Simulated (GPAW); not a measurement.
# Calculated records

## NaNbSe2 (P6_3/mmc): G0W0 with GPAW, start to end

It takes space group P6_3/mmc (No. 194, hexagonal). The conventional cell has a = 3.476 Å, b = 3.476 Å, c = 15.366 Å, α = 90.00°, β = 90.00°, γ = 120.00°. Nearest to Na lie 6 Se at 2.95 Å. Nearest to Nb lie 6 Se at 2.61 Å. Nearest to Se lie 3 Nb at 2.61 Å and 3 Na at 2.95 Å. Farther neighbours and most contacts between anions are not listed.

```xyz
8
Lattice="3.4760 0.0000 0.0000 -1.7380 3.0103 0.0000 0.0000 0.0000 15.3660" Properties=species:S:1:pos:R:3 pbc="T T T"
Na    0.0000    0.0000    0.0000
Na    0.0000    0.0000    7.6830
Nb    0.0000    0.0000    3.8415
Nb    0.0000    0.0000   11.5245
Se    0.0000    2.0069    2.1666
Se    1.7380    1.0034    9.8496
Se    0.0000    2.0069    5.5164
Se    1.7380    1.0034   13.1994
```

```
method                               : DFT, LDA, plane waves, PAW (and 1 further level or step)
program                              : GPAW 26.7.0
settings of one run                  : cutoff 450 eV, GPAW PAW setups 1.2.1 data release, 3×3×1 k-mesh, nbands 139
cost                                 : 3 runs, 53 s in all on 4 MPI ranks of Arm Neoverse V2, shared host (the runs of this entry)
notes                                : The cell and positions come from the Crystallography Open Database and are kept as given unless a step says otherwise. Limits: no spin-orbit coupling. Bands and cutoff are finite, so the gap is not at the basis limit. The miss can reach some tenths of an eV and take either sign; the mesh is an error of its own. The 3×3×1 mesh is coarse for this cell, which bears on the long-range parts of exchange and screening.
LDA gap                              : 0.41 eV, indirect
G0W0 gap on the mesh                 : 1.16 eV
G0W0 gap over the zone (rigid shift) : 0.61 eV
GW settings                          : 3×3×1 mesh, 129 bands, screening to 50 eV, Godby-Needs plasmon pole
known limits                         : not at the basis limit; no spin-orbit coupling; coarse k mesh
```

G0W0 moves the gap on the mesh from 0.97 eV to 1.16 eV (+0.19 eV), with Z of 0.78 and 0.79 at the edges. The mesh misses the band edges by 0.55 eV in all; a rigid shift gives 0.61 eV for the zone.

[Paths, hosts, dates, memory and timing lines, banners, echoed tables and standing remarks are left out of the program output.]

[Logs are printed without paths, hosts, clocks, repeated set-up lines and the standing remarks that a program may print on its own settings, such as how far it seeks lower states.]

[Runs of the session that timed out or met a known fault of the program may be left out.]

[Hosts, paths, dates, database ids (printed as entryN), source tags and the programs' standing remarks are cut or masked in the printed files.]
